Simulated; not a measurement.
# F_i (8-fold void) (0) in a 24-atom cell of BaF2 (Fm-3m)

Wanted: the geometry of F_i (8-fold void) at charge 0 in BaF2 (Fm-3m), and the states that it brings. We take a cell of 24 host atoms with 1 F put in.

Main program and level: unnamed code; plane-wave PAW DFT, PBE; relaxation and single points of a defect supercell.

### Step 1. Starting point

The cell holds 25 atoms: 8 Ba and 17 F. Cell: a = 8.831 Å, b = 8.831 Å, c = 8.831 Å, α = 60.0°, β = 60.0°, γ = 60.0°. It derives from BaF2 (space group Fm-3m). Nearest the centre at fractional (0.250, 0.250, 0.250): F25 at 0.00 Å, F9 at 2.70 Å, F2 at 2.70 Å, F3 at 2.70 Å, F5 at 2.70 Å, F6 at 2.70 Å, F8 at 2.70 Å, F14 at 2.70 Å.

Screening for the image-charge correction: ε∞ = 2.34, ε0 = 9.09, computed on the host (DFPT, PBE).

The cell's shortest repeat is 8.8 Å.

Spin is on, and the cell's moment is fixed at 1 μB.

### Step 2. Geometry, PBE

The atoms start from small random displacements, which break the site symmetry. Forces are taken at one point at (¼, ¼, ¼). The electron count is odd, so at least one spin is unpaired; this run locks the moment at 1 μB.

File q0_M1.relax/input.yaml:

```yaml
crystal:
  lattice:
    - [0.0, 6.2447416, 6.2447416]
    - [6.2447416, 0.0, 6.2447416]
    - [6.2447416, 6.2447416, 0.0]
  atoms:
    - { symbol: Ba, position: [0.0, 0.0, 0.0] }
    - { symbol: F, position: [0.125, 0.125, 0.125] }
    - { symbol: F, position: [0.375, 0.375, 0.375] }
    - { symbol: Ba, position: [0.0, 0.0, 0.5] }
    - { symbol: F, position: [0.125, 0.125, 0.625] }
    - { symbol: F, position: [0.375, 0.375, 0.875] }
    - { symbol: Ba, position: [0.0, 0.5, 0.0] }
    - { symbol: F, position: [0.125, 0.625, 0.125] }
    - { symbol: F, position: [0.375, 0.875, 0.375] }
    - { symbol: Ba, position: [0.0, 0.5, 0.5] }
    - { symbol: F, position: [0.125, 0.625, 0.625] }
    - { symbol: F, position: [0.375, 0.875, 0.875] }
    - { symbol: Ba, position: [0.5, 0.0, 0.0] }
    - { symbol: F, position: [0.625, 0.125, 0.125] }
    - { symbol: F, position: [0.875, 0.375, 0.375] }
    - { symbol: Ba, position: [0.5, 0.0, 0.5] }
    - { symbol: F, position: [0.625, 0.125, 0.625] }
    - { symbol: F, position: [0.875, 0.375, 0.875] }
    - { symbol: Ba, position: [0.5, 0.5, 0.0] }
    - { symbol: F, position: [0.625, 0.625, 0.125] }
    - { symbol: F, position: [0.875, 0.875, 0.375] }
    - { symbol: Ba, position: [0.5, 0.5, 0.5] }
    - { symbol: F, position: [0.625, 0.625, 0.625] }
    - { symbol: F, position: [0.875, 0.875, 0.875] }
    - { symbol: F, position: [0.25, 0.25, 0.25] }
  host:
    repeats: [2, 2, 2]
    atoms:
      - { symbol: Ba, position: [0.0, 0.0, 0.0] }
      - { symbol: F, position: [0.25, 0.25, 0.25] }
      - { symbol: F, position: [0.75, 0.75, 0.75] }
basis:
  ecutwfc: 420
  xc_grid: 2
hamiltonian:
  xc: pbe
kpoints:
  mp_grid: { grid: [1, 1, 1], shift: [0.25, 0.25, 0.25] }
magnetization:
  spin_polarized: true
  initial_magnetization: 1
  spin_locking: { lock_magnetization: hard }
scf:
  occupations: { method: fixed }
  max_iter: 100
output:
  forces: true
  charged_corrections:
    epsilon: 2.34
    static_epsilon: 9.09
    defect_position: [0.25, 0.25, 0.25]
relax:
  f_tol: 0.02
  max_steps: 80
  random_displacement: { seed: 175 }
checkpoint:
  write: "../q0_M1.relax.run"
  compress: false
  write_wavefunctions: true
  write_every: 100000
```

Run with:

```bash
dft run input.yaml --threads 2 --pin off --max-ram 3768MiB --backend cpu --events-out ev --progress --plain --runs-dir out
```

Numbers of over 12 decimals in the logs are rounded to 6 here.

The log of the run:

```text
[... repeated set-up lines and file paths are left out, and long positions are rounded to six places ...]
Engine: dft, aarch64-unknown-linux-gnu
Pseudopotentials: kind: paw
Pseudopotential: Ba, paw, valence charge 10, recommended cutoff 420 eV (normal), Ba.paw
Pseudopotential: F, paw, valence charge 7, recommended cutoff 420 eV (normal), F.paw
Functional definition: PBE
  parameter kappa = 0.804
  parameter beta = 0.066725
  exchange = pbe_x(kappa = kappa, mu = beta*pi^2/3)
  correlation = pbe_c(beta = beta)
Crystal: 25 atoms, lattice volume = 487.050 Å³
Basis set: ecut = 420 eV, 9505 PW (Γ), exchange–correlation on 120×120×120 points (8 copies of the dense FFT grid, shifted against one another)
Bands: 125, of which v1, the nominal top of the filled ones, is band 100 counted from 1 (99 counted from 0)
Symmetry: 1 space group operations
k-points: 1
Non-local potential: Ba, projectors of the file, l = 0: 3, l = 1: 2, l = 2: 2, l = 3: 2
Non-local potential: F, projectors of the file, l = 0: 2, l = 1: 2, l = 2: 1
PAW form: soft (Blöchl's): semilocal exchange-correlation on the pseudo side does not see the compensation charge
PAW one-centre angular grid: Ba, 194 points (default); XC on 64 Gauss nodes
PAW one-centre angular grid: F, 110 points (default); XC on 64 Gauss nodes
Initial density: superposition of atomic densities (chi_scale 0.1, normalization cell, long waves kept (reshape's long-wave potential 0.16 eV rms))
Starting moments: Σ|m| = 1 μB on 25 of 25 sites
Initial wavefunctions: pseudopotential atomic-orbital guess
Functional: x = pbe(κ = 0.804, μ = 0.219515), c = pbe(β = 0.066725)
SCF iter   1: F=—  HF=-61409.513111 eV  |F-HF|=—  |Δ(HF+E_count)|=         —  Δρ=7.93e-2 (↑6.94e-2 ↓7.93e-2)  dr2=1.01e2  dr2_m=1.08e0  M=1.000 μB ∫|m|=1.081 μB  β_m=0.30  ethr=3.10e-3  ⟨swp⟩=6.0  Hψ=960  notcnv=0  defer=42
preconditioner: auto → Resta (q_TF=auto, 2.350 Å⁻¹)  ε∞=4.6  [insulator: Δε(μ)=0.029 eV  Ē_g=10.877 eV  n_scr=112 (ndim 8)  ℏωp=20.7 eV  f_vac=0.000  ε∞_Penn≈4.6]
spin=Collinear: Resta preconditioning applied to the charge; magnetization (m = ρ↑ − ρ↓) channel mixes plain (no charge-response kernel on spin).
SCF iter   2: F=—  HF=-61388.738257 eV  |F-HF|=—  |Δ(HF+E_count)|=    2.08e1  Δρ=2.75e-2 (↑2.03e-2 ↓2.75e-2)  dr2=1.51e1  dr2_m=6.81e-1  M=1.000 μB ∫|m|=1.079 μB  β_m=0.36  ethr=3.10e-3  ⟨swp⟩=4.0  Hψ=573  notcnv=0  defer=45
SCF iter   3: F=—  HF=-61385.395865 eV  |F-HF|=—  |Δ(HF+E_count)|=    3.34e0  Δρ=1.38e-2 (↑1.16e-2 ↓1.38e-2)  dr2=5.08e0  dr2_m=1.85e-1  M=1.000 μB ∫|m|=1.072 μB  β_m=0.65  ethr=3.10e-3  ⟨swp⟩=2.5  Hψ=383  notcnv=0  defer=46
SCF iter   4: F=—  HF=-61384.056336 eV  |F-HF|=—  |Δ(HF+E_count)|=    1.34e0  Δρ=3.59e-2 (↑4.82e-3 ↓3.59e-2)  dr2=5.62e0  dr2_m=1.30e0  M=1.000 μB ∫|m|=1.131 μB  β_m=0.59  ethr=2.55e-3  ⟨swp⟩=3.0  Hψ=490  notcnv=0  defer=43
SCF iter   5: F=—  HF=-61383.846495 eV  |F-HF|=—  |Δ(HF+E_count)|=   2.10e-1  Δρ=8.45e-3 (↑4.12e-3 ↓8.45e-3)  dr2=5.94e-1  dr2_m=3.98e-2  M=1.000 μB ∫|m|=1.091 μB  β_m=0.56  ethr=2.55e-3  ⟨swp⟩=2.0  Hψ=366  notcnv=0  defer=46
SCF iter   6: F=—  HF=-61383.832176 eV  |F-HF|=—  |Δ(HF+E_count)|=   1.43e-2  Δρ=8.47e-3 (↑2.49e-3 ↓8.47e-3)  dr2=2.88e-1  dr2_m=6.68e-2  M=1.000 μB ∫|m|=1.082 μB  β_m=0.51  ethr=2.99e-4  ⟨swp⟩=2.0  Hψ=428  notcnv=0  defer=46
SCF iter   7: F=—  HF=-61383.862773 eV  |F-HF|=—  |Δ(HF+E_count)|=   3.06e-2  Δρ=5.76e-3 (↑1.16e-3 ↓5.76e-3)  dr2=1.24e-1  dr2_m=3.42e-2  M=1.000 μB ∫|m|=1.085 μB  β_m=0.51  ethr=1.45e-4  ⟨swp⟩=2.5  Hψ=377  notcnv=0  defer=47
SCF iter   8: F=—  HF=-61383.880934 eV  |F-HF|=—  |Δ(HF+E_count)|=   1.82e-2  Δρ=4.66e-3 (↑6.78e-4 ↓4.66e-3)  dr2=5.76e-2  dr2_m=2.37e-2  M=1.000 μB ∫|m|=1.080 μB  β_m=0.56  ethr=6.23e-5  ⟨swp⟩=3.0  Hψ=313  notcnv=0  defer=47
SCF iter   9: F=—  HF=-61383.908463 eV  |F-HF|=—  |Δ(HF+E_count)|=   2.75e-2  Δρ=9.56e-3 (↑5.71e-4 ↓9.56e-3)  dr2=1.88e-1  dr2_m=1.01e-1  M=1.000 μB ∫|m|=1.086 μB  β_m=0.55  ethr=2.90e-5  ⟨swp⟩=3.5  Hψ=406  notcnv=0  defer=47  recentre
SCF iter  10: F=—  HF=-61383.909022 eV  |F-HF|=—  |Δ(HF+E_count)|=   5.59e-4  Δρ=6.36e-3 (↑5.92e-4 ↓6.36e-3)  dr2=8.88e-2  dr2_m=4.50e-2  M=1.000 μB ∫|m|=1.083 μB  β_m=0.89  ethr=2.90e-5  ⟨swp⟩=2.0  Hψ=337  notcnv=0  defer=47
SCF iter  11: F=—  HF=-61383.912866 eV  |F-HF|=—  |Δ(HF+E_count)|=   3.84e-3  Δρ=2.06e-3 (↑9.18e-4 ↓2.06e-3)  dr2=2.09e-2  dr2_m=3.19e-3  M=1.000 μB ∫|m|=1.082 μB  β_m=0.66  ethr=2.90e-5  ⟨swp⟩=3.0  Hψ=365  notcnv=0  defer=47
SCF iter  12: F=—  HF=-61383.909652 eV  |F-HF|=—  |Δ(HF+E_count)|=   3.21e-3  Δρ=1.27e-3 (↑1.63e-4 ↓1.27e-3)  dr2=4.17e-3  dr2_m=1.71e-3  M=1.000 μB ∫|m|=1.082 μB  β_m=0.70  ethr=1.05e-5  ⟨swp⟩=3.0  Hψ=394  notcnv=0  defer=47
SCF iter  13: F=—  HF=-61383.908809 eV  |F-HF|=—  |Δ(HF+E_count)|=   8.43e-4  Δρ=1.00e-3 (↑8.64e-5 ↓1.00e-3)  dr2=2.49e-3  dr2_m=1.09e-3  M=1.000 μB ∫|m|=1.082 μB  β_m=0.85  ethr=2.10e-6  ⟨swp⟩=2.0  Hψ=346  notcnv=0  defer=47
SCF iter  14: F=—  HF=-61383.908908 eV  |F-HF|=—  |Δ(HF+E_count)|=   9.87e-5  Δρ=6.58e-4 (↑1.68e-4 ↓6.58e-4)  dr2=1.54e-3  dr2_m=3.96e-4  M=1.000 μB ∫|m|=1.082 μB  β_m=0.68  ethr=1.25e-6  ⟨swp⟩=2.0  Hψ=360  notcnv=0  defer=47
SCF iter  15: F=—  HF=-61383.908782 eV  |F-HF|=—  |Δ(HF+E_count)|=   1.26e-4  Δρ=3.35e-4 (↑3.15e-5 ↓3.35e-4)  dr2=3.24e-4  dr2_m=1.27e-4  M=1.000 μB ∫|m|=1.082 μB  β_m=0.77  ethr=7.73e-7  ⟨swp⟩=2.0  Hψ=409  notcnv=0  defer=47
SCF iter  16: F=—  HF=-61383.908766 eV  |F-HF|=—  |Δ(HF+E_count)|=   1.63e-5  Δρ=9.15e-5 (↑2.79e-5 ↓9.15e-5)  dr2=3.19e-5  dr2_m=8.17e-6  M=1.000 μB ∫|m|=1.082 μB  β_m=0.68  ethr=1.63e-7  ⟨swp⟩=2.0  Hψ=308  notcnv=0  defer=47
SCF iter  17: F=—  HF=-61383.908767 eV  |F-HF|=—  |Δ(HF+E_count)|=   1.43e-6  Δρ=4.75e-5 (↑1.64e-5 ↓4.75e-5)  dr2=1.03e-5  dr2_m=1.80e-6  M=1.000 μB ∫|m|=1.082 μB  β_m=0.57  ethr=1.60e-8  ⟨swp⟩=2.0  Hψ=417  notcnv=0  defer=47
SCF iter  18: F=-61383.908767 eV  HF=-61383.908766 eV  |F-HF|=4.50e-7  |Δ(HF+E_count)|=   7.54e-7  Δρ=1.46e-5 (↑5.40e-6 ↓1.46e-5)  dr2=1.24e-6  dr2_m=1.94e-7  M=1.000 μB ∫|m|=1.082 μB  ethr=5.03e-9  ⟨swp⟩=3.0  Hψ=639  notcnv=0
SCF 1 converged in 18 iterations: F = -61383.908767 eV  dr2 = 1.24e-6
  greatest PAW one-centre occupation: 0.955 electrons in one spin orbital (limit 2), on the Ba atom at site 3 (counted from 0), in its partial waves of l = 0
relax step   1: F+E_penalty+E_count = -61383.90876676 eV  Δ(F+E_penalty+E_count) = +0.000e0 eV  max|allowed force component| = 5.434e-1 eV/Å  Δτ_max = 0.0000 Å  (18 SCF iters, dr2 threshold 1.00e-5 eV, accepted)
[... the SCF cycles and remarks between the steps are left out from here to the last step ...]
[...]
SCF iter   6: F=—  HF=-61384.281951 eV  |F-HF|=—  |Δ(HF+E_count)|=   7.53e-4  Δρ=1.54e-4 (↑3.76e-5 ↓1.54e-4)  dr2=8.10e-5  dr2_m=2.75e-5  M=1.000 μB ∫|m|=1.085 μB  β_m=0.56  ethr=3.77e-8  ⟨swp⟩=2.0  Hψ=396  notcnv=0  defer=36
SCF iter   7: F=—  HF=-61384.281952 eV  |F-HF|=—  |Δ(HF+E_count)|=   9.75e-7  Δρ=1.22e-4 (↑2.32e-5 ↓1.22e-4)  dr2=7.25e-5  dr2_m=1.41e-5  M=1.000 μB ∫|m|=1.085 μB  β_m=0.42  ethr=3.77e-8  ⟨swp⟩=2.0  Hψ=397  notcnv=0  defer=36
SCF iter   8: F=—  HF=-61384.281947 eV  |F-HF|=—  |Δ(HF+E_count)|=   5.17e-6  Δρ=3.79e-5 (↑1.20e-5 ↓3.79e-5)  dr2=6.33e-6  dr2_m=1.38e-6  M=1.000 μB ∫|m|=1.085 μB  β_m=0.41  ethr=3.64e-8  ⟨swp⟩=2.0  Hψ=307  notcnv=0  defer=36
SCF iter   9: F=—  HF=-61384.281947 eV  |F-HF|=—  |Δ(HF+E_count)|=   6.35e-8  Δρ=1.52e-5 (↑7.65e-6 ↓1.52e-5)  dr2=7.26e-7  dr2_m=2.42e-7  M=1.000 μB ∫|m|=1.085 μB  β_m=0.52  ethr=3.18e-9  ⟨swp⟩=2.0  Hψ=258  notcnv=0  defer=36
SCF iter  10: F=—  HF=-61384.281947 eV  |F-HF|=—  |Δ(HF+E_count)|=   2.71e-7  Δρ=1.73e-5 (↑4.62e-6 ↓1.73e-5)  dr2=1.02e-6  dr2_m=3.02e-7  M=1.000 μB ∫|m|=1.085 μB  β_m=0.45  ethr=3.65e-10  ⟨swp⟩=2.0  Hψ=396  notcnv=0  defer=36
SCF iter  11: F=—  HF=-61384.281947 eV  |F-HF|=—  |Δ(HF+E_count)|=   2.11e-8  Δρ=7.92e-6 (↑2.08e-6 ↓7.92e-6)  dr2=2.23e-7  dr2_m=6.79e-8  M=1.000 μB ∫|m|=1.085 μB  β_m=0.41  ethr=3.65e-10  ⟨swp⟩=2.0  Hψ=391  notcnv=0  defer=36
iter 12 did not close the SCF: its close was put off for a magnetic moment that had not settled (scf_convergence_deferred on its scf_iter line)
SCF iter  12: F=-61384.281947 eV  HF=-61384.281947 eV  |F-HF|=2.67e-8  |Δ(HF+E_count)|=   1.32e-9  Δρ=4.28e-6 (↑8.84e-7 ↓4.28e-6)  dr2=5.28e-8  dr2_m=1.95e-8  M=1.000 μB ∫|m|=1.085 μB  β_m=0.37  ethr=5.03e-11  ⟨swp⟩=3.5  Hψ=706  notcnv=0
iter 13 did not close the SCF: its close was put off for a magnetic moment that had not settled (scf_convergence_deferred on its scf_iter line)
SCF iter  13: F=-61384.281947 eV  HF=-61384.281947 eV  |F-HF|=7.36e-9  |Δ(HF+E_count)|=  7.71e-10  Δρ=3.08e-6 (↑4.35e-7 ↓3.08e-6)  dr2=2.16e-8  dr2_m=1.12e-8  M=1.000 μB ∫|m|=1.085 μB  β_m=0.58  ethr=2.65e-11  ⟨swp⟩=2.0  Hψ=614  notcnv=0
SCF iter  14: F=-61384.281947 eV  HF=-61384.281947 eV  |F-HF|=2.72e-9  |Δ(HF+E_count)|=   3.22e-9  Δρ=7.82e-7 (↑3.26e-7 ↓7.82e-7)  dr2=3.99e-9  dr2_m=4.71e-10  M=1.000 μB ∫|m|=1.085 μB  ethr=1.08e-11  ⟨swp⟩=1.5  Hψ=614  notcnv=0
SCF 6 converged in 14 iterations: F = -61384.281947 eV  dr2 = 3.99e-9
relax step   6: F+E_penalty+E_count = -61384.28194746 eV  Δ(F+E_penalty+E_count) = -1.176e-3 eV  max|allowed force component| = 1.766e-2 eV/Å  Δτ_max = 0.0180 Å  (14 SCF iters, accepted)
NSCF: frozen V_eff on 1 k-points
the band table was solved once a step of the walk had ended and its energy, with any forces and stress, was formed, with the checks that follow a solve (1378 applications of the Hamiltonian). They found nothing against the state; [...]
SCF converged after 14 iterations
Stability checked in part: among states of this total moment the steps that led to this state did not find it unstable. No probe was made; neither looks for a lower state of another moment (fixed_total_moment; see scf.lower_state_search)
Magnetization: 1.0000 μB (100.0000 up, 99.0000 down)
Absolute magnetization: 1.0859 μB (∫|ρ↑−ρ↓|, with the PAW one-centre terms)
Spin contamination: 0.0015 ħ² per cell (⟨S²⟩ above its minimum at these occupations)
Per-site moments (μB) at R_I (Å): [(0.00802763, 1.071254), (0.017121, 1.071254), (0.014035, 1.072155), [... 22 left out ...]
Free energy (F): -61384.281947 eV
Harris-Foulkes:  -61384.281947 eV  (|F-HF|=2.72e-9)
Internal energy: -61384.281947 eV  (E = F + TS)
E sigma→0 (E₀):  -61384.281947 eV
Fermi energy:    3.187679 (↑ 3.043056, ↓ 3.187679) eV
--- Per-component energies (eV) ---
  E_band       = -858.863060
  E_kinetic    = 4867.271357
  E_local      = -12977.651643  (includes V_loc(G=0)·N_el)
  E_nonlocal   = 1702.334113
  E_hartree    = 4898.456063
  E_xc         = -2717.003265
  E_vxc        = -2842.978515  (∫ρ·V_xc dr)
  E_paw        = -45211.625628  (= ΣΔE_a)
  E_vpaw       = -1404.785690  (= ΣTr[D̂ρ^β])
  E_aug_tail   = 0.034932  (compensation charges beyond the density's cutoff)
  E_ewald      = -11946.097877
  E_smearing   = -0.000000  (= −TS)
  E_closure    = -0.000000  (closes the sum)
  Σ components = -61384.281947   (vs F -61384.281947, Δ=0.00e0)
--- Forces (eV/Å), atoms counted from 1 ---
  atom   1  Ba     0.00176381     0.00630718     0.01013466
  atom   2  F     -0.00511738     0.00319096    -0.00089488
  atom   3  F      0.00487775     0.00181763    -0.00365535
  atom   4  Ba    -0.00870643     0.00326801    -0.00024155
  atom   5  F      0.00556196     0.01438594    -0.00052023
  atom   6  F      0.00263394    -0.01138681    -0.00379046
  atom   7  Ba    -0.01070651    -0.00298097     0.00178459
  atom   8  F     -0.00017799     0.00368825     0.00764285
  atom   9  F      0.00489707    -0.00973132    -0.00601392
  atom  10  Ba    -0.01766488     0.00623058     0.00539637
  atom  11  F      0.00368760    -0.00032622    -0.00200950
  atom  12  F     -0.00351423     0.00089277     0.00238953
  atom  13  Ba     0.00067679    -0.00723662    -0.00395460
  atom  14  F      0.01140575    -0.00439738    -0.00584368
  atom  15  F     -0.01223743     0.00885707     0.00953916
  atom  16  Ba     0.00610709    -0.00205154    -0.00596221
  atom  17  F      0.00153037     0.00088014     0.00606018
  atom  18  F      0.00056825    -0.00278128    -0.00208948
  atom  19  Ba     0.00091195    -0.00449753    -0.00131125
  atom  20  F     -0.00074436     0.01040878    -0.00035317
  atom  21  F     -0.00382485    -0.00272425    -0.00020511
  atom  22  Ba     0.00706725    -0.00676507    -0.01147873
  atom  23  F     -0.00458437    -0.00436100    -0.00347736
  atom  24  F      0.00688006     0.00042110     0.00206334
  atom  25  F      0.00870921    -0.00110322     0.00678192
  max |Σ_I F_I| component: 8.88e-6 eV/Å
--- Band table (eV) ---
  k-point 0 ↑: bands = ["-19.9634", "-19.8329", "-19.8084", "-19.8001", [... 117 left out ...] "13.1308", "13.1577", "13.1656", "13.3142"]
  k-point 0 ↓: bands = ["-19.9587", "-19.8322", "-19.8077", "-19.7996", [... 117 left out ...] "13.1372", "13.1644", "13.1707", "13.3149"]
--- Relaxed structure (6 steps of the walk, 5 accepted, 0 SCFs on fresh bases) ---
  F+E_penalty+E_count = -61384.28194746 eV   max|allowed force component| = 1.766e-2 eV/Å
  atoms:
    - { symbol: Ba, position: [-0.004285, -0.000221, 0.001326] }
    - { symbol: F, position: [0.120033, 0.117829, 0.119080] }
    - { symbol: F, position: [0.378379, 0.380684, 0.381783] }
    - { symbol: Ba, position: [0.005617, 0.002246, 0.494868] }
    - { symbol: F, position: [0.117153, 0.122515, 0.637089] }
    - { symbol: F, position: [0.381251, 0.376152, 0.864729] }
    - { symbol: Ba, position: [0.005522, 0.493527, 0.004042] }
    - { symbol: F, position: [0.117289, 0.635932, 0.123759] }
    - { symbol: F, position: [0.381752, 0.861584, 0.378309] }
    - { symbol: Ba, position: [0.000840, 0.500881, 0.502026] }
    - { symbol: F, position: [0.125299, 0.624905, 0.626584] }
    - { symbol: F, position: [0.373305, 0.873628, 0.874857] }
    - { symbol: Ba, position: [0.497298, -0.001929, -4.9314325109961477e-5] }
    - { symbol: F, position: [0.629848, 0.119495, 0.120919] }
    - { symbol: F, position: [0.868096, 0.379156, 0.380889] }
    - { symbol: Ba, position: [0.493149, 0.005052, 0.497635] }
    - { symbol: F, position: [0.626879, 0.121781, 0.623831] }
    - { symbol: F, position: [0.871669, 0.376598, 0.877943] }
    - { symbol: Ba, position: [0.493067, 0.496537, 0.006604] }
    - { symbol: F, position: [0.626789, 0.622430, 0.123401] }
    - { symbol: F, position: [0.871394, 0.876717, 0.378040] }
    - { symbol: Ba, position: [0.502714, 0.498212, 0.500346] }
    - { symbol: F, position: [0.624798, 0.625732, 0.627374] }
    - { symbol: F, position: [0.874137, 0.872664, 0.873948] }
    - { symbol: F, position: [0.247188, 0.246898, 0.252977] }
```

Run time: 3.6 min. Hardware: 2 threads of Arm Neoverse N1, shared host; peak memory 0.96 GiB.

Relaxation path:

```
step  energy less that of the first step (eV)  largest force component (eV/Å)
   1                                   0.0000                          0.5434
   2                                  -0.2162                          0.5282
   3                                  -0.3636                          0.0778
   4                                  -0.3575                          0.0839
   5                                  -0.3720                          0.0258
   6                                  -0.3732                          0.0177
```

Relaxation step 4 was tried and not accepted.

The atoms that moved most (Å, from the sites as typed, ahead of the random displacement, the mean shift of all atoms taken out):

| atom | dx | dy | dz | length |
| --- | --- | --- | --- | --- |
| F2 | -0.082 | -0.068 | -0.065 | 0.125 |
| F3 | 0.078 | 0.063 | 0.067 | 0.120 |
| F9 | -0.063 | 0.062 | -0.031 | 0.094 |
| F8 | 0.060 | -0.056 | 0.031 | 0.088 |
| F5 | 0.060 | 0.026 | -0.054 | 0.085 |
| F6 | -0.057 | -0.025 | 0.057 | 0.085 |
| F15 | 0.062 | -0.007 | -0.007 | 0.063 |
| Ba4 | -0.018 | 0.003 | 0.060 | 0.062 |

The relaxed structure:

```xyz
25
Lattice="0.0000 6.2447 6.2447 6.2447 0.0000 6.2447 6.2447 6.2447 0.0000" Properties=species:S:1:pos:R:3 pbc="T T T"
Ba    0.0069   -0.0185   -0.0281
F     1.4794    1.4932    1.4854
F     4.7614    4.7470    4.7402
Ba    3.1044    3.1254    0.0491
F     4.7435    4.7100    1.4967
F     7.7490    7.7808    4.7298
Ba    3.1072    0.0597    3.1164
F     4.7441    1.5053    4.7037
F     7.7428    4.7464    7.7643
Ba    6.2629    3.1403    3.1331
F     7.8152    4.6953    4.6848
F    10.9188    7.7944    7.7868
Ba   -0.0124    3.1052    3.0934
F     1.5013    4.6883    4.6795
F     4.7463    7.7996    7.7888
Ba    3.1392    6.1872    3.1111
F     4.6562    7.8104    4.6752
F     7.8343   10.9259    7.7951
Ba    3.1420    3.1203    6.1798
F     4.6575    4.6847    7.8010
F     7.8356    7.8024   10.9165
Ba    6.2357    6.2639    6.2505
F     7.8253    7.8195    7.8092
F    10.9071   10.9163   10.9083
F     3.1216    3.1234    3.0854
```

The largest force component ends at 0.0177 eV/Å, within the tolerance of 0.02 eV/Å. The energy fell by 0.37 eV, counted from the randomly displaced start.

Neighbours of F25 at the end:

```
atom  distance (Å)
 F15         2.734
 F14         2.760
  F5         2.770
  F9         2.779
  F6         2.800
  F8         2.805
  F2         2.813
  F3         2.840
```

(Part 1 of 2 ends here.)

[Logs are printed without paths, hosts, clocks, repeated set-up lines and the standing remarks that a program may print on its own settings, such as how far it seeks lower states.]

[Hosts, paths, dates, database ids (printed as entryN), source tags and the programs' standing remarks are cut or masked in the printed files.]

[A defect's name tells the site on which it was built; relaxed atoms can leave that site.]

[For some hosts the program warned that the k-mesh of the response run may be too coarse for force constants and the static dielectric constant; such warnings are not shown here.]
